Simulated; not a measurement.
# NbC (Niobocarbide, Fm-3m): thermal expansion from first principles

Aim: the lattice, expansion, heat capacity and bulk modulus of NbC (Niobocarbide) as it warms.

Calculated with an electronic-structure code; DFT LDA, scalar-relativistic, plane waves, PAW; PAW set soft_1.

This is a report of a sequence of runs, with most program output left out.

## Step 1: Starting point

The structure is cubic, space group Fm-3m (No. 225). The conventional cell has a = 4.469 Å, b = 4.469 Å, c = 4.469 Å, α = 90.00°, β = 90.00°, γ = 90.00°. Nearest to Nb lie 6 C at 2.23 Å. Nearest to C lie 6 Nb at 2.23 Å. Farther neighbours are not listed.

## Step 2: A first coarse run

A cheap single point shows whether the cell is a metal or an insulator and how far it is from rest; that sets the k-mesh and the occupations of what follows.

Input file input.yaml:

```yaml
crystal:
  lattice:
    - [0.0, 2.23455, 2.23455]
    - [2.23455, 0.0, 2.23455]
    - [2.23455, 2.23455, 0.0]
  atoms:
    - { symbol: Nb, position: [0.0, 0.0, 0.0] }
    - { symbol: C, position: [0.5, 0.5, 0.5] }
kpoints:
  mp_grid: { grid: [8, 8, 8] }
hamiltonian:
  xc: lda
  pseudopotentials: { kind: paw, paw: { folder: soft_1 }, xc_functional: pbe }
scf:
  occupations: { method: gaussian, width: 0.1 }
  lower_state_search: "off"
output:
  forces: true
  stress: true
  eigenvalues: true
```

Run with:

```console
$ dft run input.yaml --threads 8 --pin off --max-ram 16384MiB --backend cpu --events-out ev --progress --plain --runs-dir out
```

Run time: 0.79 s. Hardware: 8 threads of Arm Neoverse V2, shared host; peak memory 0.27 GiB; 1.6 s of CPU time.

This step gave:

| Quantity | Value |
| --- | --- |
| pressure | -8.894 GPa |
| volume per atom | 11.16 Å³/atom |
| gap on the k-mesh | 0 eV |

The start is under -8.9 GPa at this level and looks like a metal on this mesh.

## Step 3: A loose first relaxation

The start is far from rest, so a relaxation with loose thresholds first brings it near the minimum.

Edit input.yaml of step 2 so:

```diff
@@ -20 +20,6 @@
   eigenvalues: true
+relax:
+  adjacent_minimum: "off"
+  f_tol: 0.05
+  max_steps: 80
+  cell: { stress_tol: 0.5 }
```

Run time: 0.84 s. Hardware: 8 threads; peak memory 0.29 GiB.

The steps of the relaxation:

| step | energy less that of the first step (eV) | largest force component (eV/Å) | pressure (GPa) | volume (Å³) |
| --- | --- | --- | --- | --- |
| 1 | 0.0000 | 0.0000 | -8.89 | 22.32 |
| 2 | -0.0133 | 0.0000 | 5.28 | 21.37 |
| 3 | -0.0183 | 0.0000 | -0.23 | 21.71 |
| 4* | -0.0177 | 0.0000 | -0.27 | 21.71 |

Relaxation steps marked * repeat the geometry before them on a plane-wave basis chosen anew for their cell, so energy and pressure can jump there.

The run keeps the 48 symmetry operations that it works with, so distortions that break them were not tested.

```csv
"conventional cell, symmetrised",before,after,change
a (Å),4.469,4.428,-0.9 %
b (Å),4.469,4.428,-0.9 %
c (Å),4.469,4.428,-0.9 %
volume (Å³/atom),11.16,10.85,-2.7 %
```

Final coordinates:

```xyz
2
Lattice="0.0000 2.2141 2.2141 2.2141 0.0000 2.2141 2.2141 2.2141 0.0000" Properties=species:S:1:pos:R:3 pbc="T T T"
Nb    0.0000    0.0000    0.0000
C     2.2141    2.2141    2.2141
```

Numbers from this step:

```
pressure        : -0.2707 GPa
volume per atom : 10.85 Å³/atom
```

The relaxation ends with a pressure of -0.27 GPa.

## Step 4: Relaxation

Phonons are second derivatives about a minimum, so cell and atoms are relaxed first, inside the symmetry of the start.

input.yaml, the sections that differ from step 3:

```yaml
crystal:
  lattice:
    - [0.0, 2.2141488728, 2.2141488728]
    - [2.2141488728, 0.0, 2.2141488728]
    - [2.2141488728, 2.2141488728, 0.0]
  atoms:
    - { symbol: Nb, position: [0.0, 0.0, 0.0] }
    - { symbol: C, position: [0.5, 0.5, 0.5] }
kpoints:
  mp_grid: { grid: [16, 16, 16] }
output:
  forces: true
  stress: true
  eigenvalues: true
  write_density: true
  write_potential: true
  elf: true
  volumetric_format: npy
relax:
  adjacent_minimum: "off"
  f_tol: 0.005
  max_steps: 80
  cell: { stress_tol: 0.05 }
# hamiltonian, scf: as in step 3
```

It took 1.8 s on 8 threads; peak memory 0.36 GiB; 11 s of CPU time.

Little changed from the start: no atom moved by 0.005 Å and no cell edge by 0.1 %.

This step gave:

```yaml
pressure: -0.001532 GPa
```

ELF in the ac plane of the conventional cell at fractional y = 0.000, with atoms of Nb and C within 0.2 Å of it. It is the smooth field of the valence electrons, not physical close to the nuclei.

Ten even steps from '0' (0.10) to '9' (0.76), each cell a mean:
```
59727942794496
98416999983279
43114677652124
43321122211234
99731477621589
68933898962697
06944952872792
27944965972794
99832799841699
76521244311467
22112344332112
76215899973147
89626976893389
28727920694495
```
Columns run along a (4.4 Å), rows up along c (4.4 Å), edges of the conventional cell, whose origin can differ from the input's. Atoms in or near the plane, at fractional coordinates: Nb at (0.00, 0.00), Nb at (0.50, 0.50), C at (0.50, 0.00), C at (0.00, 0.50).

Electrostatic potential energy in the ac plane of the conventional cell at fractional y = 0.000, with atoms of Nb and C within 0.2 Å of it. With pseudopotentials it is smooth inside the atoms' cores, unlike the true potential.

Ten even steps from '_' (-56 eV) to '@' (18 eV), each cell a mean:
```
__..==%%@@**::..==%%@@**--__
::==**@@@@@@****%%@@@@%%++--
**##%%@@@@@@@@@@@@@@@@@@%%**
@@@@@@@@@@@@%%%%%%@@@@@@@@@@
%%@@@@@@%%**====++%%@@@@@@%%
--**@@@@##==..__::++%%@@%%==
__--%%@@**::______==%%@@**..
..==%%@@**--____..==%%@@**::
**%%@@@@%%++--::==**@@@@@@**
@@@@@@@@@@%%****##%%@@@@@@@@
%%%%@@@@@@@@@@@@@@@@@@@@@@%%
==++%%@@@@@@%%%%@@@@@@%%**==
__::++%%@@%%==--**@@@@##==..
____==%%@@**..__--%%@@**::__
```
Columns run along a (4.4 Å; values clipped at the 3rd and 97th percentile), rows up along c (4.4 Å), edges of the conventional cell, whose origin can differ from the input's. Atoms in or near the plane, at fractional coordinates: Nb at (0.00, 0.00), Nb at (0.50, 0.50), C at (0.50, 0.00), C at (0.00, 0.50).

Valence density in the ac plane of the conventional cell at fractional y = 0.000, with atoms of Nb and C within 0.2 Å of it. It is the smooth field of the valence electrons, not physical close to the nuclei.

Ten even steps from '_' (0.2 e/Å³) to '@' (5.1 e/Å³), each cell a mean:
```
@@%%--____..::::::..__..**@@
##==..____....::..______--**
::..______________________..
____________________________
..________..--==::________..
::::____..==%%@@##::____..::
::::..__::##@@@@@@==____::::
::::..__..**@@@@%%--____..::
::..______--**##==..____....
____________..::..__________
____________________________
==::________....________..--
@@##::____..::::::____..==%%
@@@@==____::::::::..__::##@@
```
Columns run along a (4.4 Å), rows up along c (4.4 Å), edges of the conventional cell, whose origin can differ from the input's. Atoms in or near the plane, at fractional coordinates: Nb at (0.00, 0.00), Nb at (0.50, 0.50), C at (0.50, 0.00), C at (0.00, 0.50).

## Step 5: Tight relaxation

The relaxation is repeated with tighter thresholds on force and stress, since phonons are sensitive to what is left; a change of mesh or smearing in the input moves the cell too.

input.yaml, the sections that differ from step 4:

```yaml
crystal:
  lattice:
    - [0.0, 2.213495201, 2.213495201]
    - [2.213495201, 0.0, 2.213495201]
    - [2.213495201, 2.213495201, 0.0]
  atoms:
    - { symbol: Nb, position: [0.0, 0.0, 0.0] }
    - { symbol: C, position: [0.5, 0.5, 0.5] }
scf:
  occupations: { method: methfessel_paxton, width: 0.2 }
  lower_state_search: "off"
output:
  forces: true
  stress: true
  eigenvalues: true
relax:
  adjacent_minimum: "off"
  f_tol: 0.001
  max_steps: 60
  cell: { stress_tol: 0.01 }
# kpoints, hamiltonian: as in step 4
```

It took 1.4 s on 8 threads; peak memory 0.36 GiB.

Little changed from the start: no atom moved by 0.005 Å and no cell edge by 0.1 %.

Numbers from this step:

| Item | Value |
| --- | --- |
| pressure | 0.007289 GPa |
| volume per atom | 10.84 Å³/atom |

The residual pressure is 0.0073 GPa, small enough for phonons.

## Step 6: Phonons on strained cells

Thermal expansion follows from how the free energy of the vibrations (and of the electrons in a metal) changes with strain, so the program makes strained cells, their phonons and a fit in one run.

input.yaml, the sections that differ from step 5:

```yaml
crystal:
  lattice:
    - [0.0, 2.2134451452, 2.2134451452]
    - [2.2134451452, 0.0, 2.2134451452]
    - [2.2134451452, 2.2134451452, 0.0]
  atoms:
    - { symbol: Nb, position: [0.0, 0.0, 0.0] }
    - { symbol: C, position: [0.5, 0.5, 0.5] }
output:
  eigenvalues: true
phonons:
  method: dfpt
  qmesh: [4, 4, 4]
  temperatures: { t_max: 1200.0, t_step: 50 }
  thermal_expansion: {}
# kpoints, hamiltonian, scf: as in step 5
# relax: removed
```

Elapsed: 11 min, on 8 threads; peak memory 3.7 GiB.

This step gave:

```yaml
pressure: 5.61e-4 GPa
volume_expansion_coefficient_at_298_k: 17.15 1e-6/K
c_p_at_298_k: 18.71 J/mol-atom/K
entropy_at_298_k: 17.63 J/mol-atom/K
isothermal_bulk_modulus_at_298_k: 320.0 GPa
grueneisen_parameter_at_298_k: 1.951
volume_at_298_k: 10.94 Å³/atom
principal_linear_expansion_coefficients_at_298_k: 5.716, 5.716, 5.716 1e-6/K
```

Strained cells of the study; zero-point energy where phonons were solved; the pressures are stresses at a fixed cutoff and can carry an offset from the finite basis. Expansion cells, by row:

```csv
cell,|a| (Å),|b| (Å),|c| (Å),V (Å³/atom),E - E_lowest (meV/atom),"pressure, compression positive (GPa)",gap (eV),zero-point energy (meV/atom)
1,3.13,3.13,3.13,10.84,0,-0.006,-,-
2,3.155,3.155,3.155,11.11,6.335,-7.585,-,-
3,3.105,3.105,3.105,10.59,6.562,8.372,-,-
4,3.131,3.131,3.131,10.85,0,-0.076,-,73.09
5,3.146,3.146,3.146,11.01,2.568,-4.906,-,71.25
6,3.157,3.157,3.157,11.13,7.271,-8.102,-,69.95
7,3.171,3.171,3.171,11.27,16.12,-11.8,-,68.38
8,3.099,3.099,3.099,10.53,10.18,10.54,-,-
9,3.115,3.115,3.115,10.69,2.482,5.067,-,-
10,3.191,3.191,3.191,11.48,35.63,-16.96,-,-
```

Quasi-harmonic; a, b, c are the run's own cell vectors. Expansion, by row:

```
T (K)  a (Å)  b (Å)  c (Å)  alpha (deg)  beta (deg)  gamma (deg)  cell volume (Å³/cell)  alpha_a (1e-6/K)  alpha_b (1e-6/K)  alpha_c (1e-6/K)  alpha_V (1e-6/K)  C_P (J/mol-atom/K)  C_V (J/mol-atom/K)  S (J/mol-atom/K)  B_T (GPa)  B_S (GPa)  Grueneisen  extrapolation  fit error (1e-6/K)
    0  3.136  3.136  3.136           60          60           60                  21.81                 0                 0                 0                 0                   0                   0                 0      327.4      327.4           -              0                   0
   50  3.136  3.136  3.136           60          60           60                  21.81              0.69              0.69              0.69              2.08               1.964               1.964             0.567      327.2      327.3       2.275              0                   0
  100  3.136  3.136  3.136           60          60           60                  21.81              2.46              2.46              2.46              7.39               7.309               7.297             3.662      326.4      326.9       2.171              0                   0
  150  3.137  3.137  3.137           60          60           60                  21.82              3.61              3.61              3.61             10.83               11.12               11.09             7.376      325.1      326.2       2.087              0                   0
  200  3.137  3.137  3.137           60          60           60                  21.84               4.5               4.5               4.5             13.49               14.29               14.21             11.02      323.5      325.3        2.02              0                   0
  250  3.138  3.138  3.138           60          60           60                  21.85               5.2               5.2               5.2             15.59               16.82                16.7              14.5      321.8      324.3       1.977              0                   0
298.1  3.139  3.139  3.139           60          60           60                  21.87              5.72              5.72              5.72             17.15               18.71               18.52             17.63        320      323.2       1.951              0                   0
  300  3.139  3.139  3.139           60          60           60                  21.87              5.73              5.73              5.73              17.2               18.77               18.59             17.74      319.9      323.1        1.95              0                   0
  350   3.14   3.14   3.14           60          60           60                  21.89              6.15              6.15              6.15             18.45               20.25                  20             20.75      317.9      321.9       1.934              0                   0
  400  3.141  3.141  3.141           60          60           60                  21.91              6.48              6.48              6.48             19.44               21.37               21.06             23.53      315.9      320.6       1.924              0                0.01
  450  3.142  3.142  3.142           60          60           60                  21.93              6.75              6.75              6.75             20.24               22.25               21.87              26.1      313.8      319.3       1.918              0                0.01
  500  3.143  3.143  3.143           60          60           60                  21.96              6.97              6.97              6.97             20.91               22.95                22.5             28.48      311.6      317.9       1.915              0                0.01
  550  3.144  3.144  3.144           60          60           60                  21.98              7.16              7.16              7.16             21.49               23.52                  23              30.7      309.5      316.5       1.914              0                0.01
  600  3.145  3.145  3.145           60          60           60                     22              7.33              7.33              7.33                22               23.99                23.4             32.77      307.2        315       1.914              0                0.01
  650  3.147  3.147  3.147           60          60           60                  22.03              7.49              7.49              7.49             22.47               24.39               23.73              34.7        305      313.5       1.916              0                0.01
  700  3.148  3.148  3.148           60          60           60                  22.05              7.64              7.64              7.64             22.91               24.74               24.01             36.52      302.7        312       1.918              0                0.01
  750  3.149  3.149  3.149           60          60           60                  22.08              7.77              7.77              7.77             23.32               25.06               24.24             38.24      300.3      310.4       1.921              0                0.01
  800   3.15   3.15   3.15           60          60           60                   22.1               7.9               7.9               7.9             23.71               25.34               24.45             39.87        298      308.8       1.924              0                0.01
  850  3.151  3.151  3.151           60          60           60                  22.13              8.03              8.03              8.03              24.1               25.59               24.62             41.41      295.6      307.2       1.927              0                0.01
  900  3.153  3.153  3.153           60          60           60                  22.16              8.16              8.16              8.16             24.47               25.83               24.78             42.88      293.1      305.6       1.931              0                0.01
  950  3.154  3.154  3.154           60          60           60                  22.19              8.28              8.28              8.28             24.85               26.06               24.92             44.28      290.6      303.9       1.936              0                0.01
 1000  3.155  3.155  3.155           60          60           60                  22.21              8.41              8.41              8.41             25.22               26.27               25.05             45.63      288.1      302.2        1.94              0                0.01
 1050  3.157  3.157  3.157           60          60           60                  22.24              8.53              8.53              8.53             25.59               26.48               25.16             46.91      285.6      300.5       1.945              0                0.01
 1100  3.158  3.158  3.158           60          60           60                  22.27              8.66              8.66              8.66             25.97               26.68               25.27             48.15        283      298.8        1.95              0                0.01
 1150  3.159  3.159  3.159           60          60           60                   22.3              8.79              8.79              8.79             26.36               26.88               25.37             49.34      280.4        297       1.956              0                0.01
 1200  3.161  3.161  3.161           60          60           60                  22.33              8.92              8.92              8.92             26.75               27.07               25.47             50.49      277.8      295.2       1.961              0                0.02
```

The expansion coefficient by temperature; values in 1e-6/K:

```csv
temperature (K),volume,principal 1
0,0,0
50,2.08,0.69
100,7.39,2.46
150,10.8,3.61
200,13.5,4.5
250,15.6,5.2
298,17.1,5.72
300,17.2,5.73
350,18.4,6.15
400,19.4,6.48
450,20.2,6.75
500,20.9,6.97
550,21.5,7.16
600,22,7.33
650,22.5,7.49
700,22.9,7.64
750,23.3,7.77
800,23.7,7.9
850,24.1,8.03
900,24.5,8.16
950,24.9,8.28
1000,25.2,8.41
1050,25.6,8.53
1100,26.0,8.66
1150,26.4,8.79
1200,26.8,8.92
```

At 298 K the volume expansion is 17.1 × 10⁻⁶/K and B_T is 320 GPa. The program raised the cutoff to 487.2 eV by itself: with no cutoff typed, the study takes about 1.16 times the default for its relaxations and scales it with the volume for the phonons.

## Step 7: Results

| Item | Value |
| --- | --- |
| settings of these figures | LDA, 487.2 eV, k 16×16×16, q 4×4×4 |
| volume expansion coefficient at 298 K | 17.15 1e-6/K |
| C_P at 298 K | 18.71 J/mol-atom/K |
| entropy at 298 K | 17.63 J/mol-atom/K |
| isothermal bulk modulus at 298 K | 320.0 GPa |
| Grüneisen parameter at 298 K | 1.951 |
| volume at 298 K | 10.94 Å³/atom |
| principal linear expansion coefficients at 298 K | 5.716, 5.716, 5.716 1e-6/K |

What this shows: Near room temperature NbC (Niobocarbide) expands by 17.1 × 10⁻⁶/K in volume by LDA, with C_P = 18.7 J/(mol K) per mole of atoms and B_T = 320 GPa. C_P at room temperature is 75 % of the classical 3R an atom, so the stiffest modes are still partly frozen out. In this metal the study includes the electrons' free energy, which adds a term that grows with temperature, so the heat capacities need not level off at 3R. The PAW files were made for PBE and are used here under another functional, for which the program regenerates the frozen cores.

[Logs are printed without paths, hosts, clocks, repeated set-up lines and the standing remarks that a program may print on its own settings, such as how far it seeks lower states.]

[Hosts, paths, dates, database ids (printed as entryN), source tags and the programs' standing remarks are cut or masked in the printed files.]

[A step with changed settings may run another functional than the one named; its input shows which.]
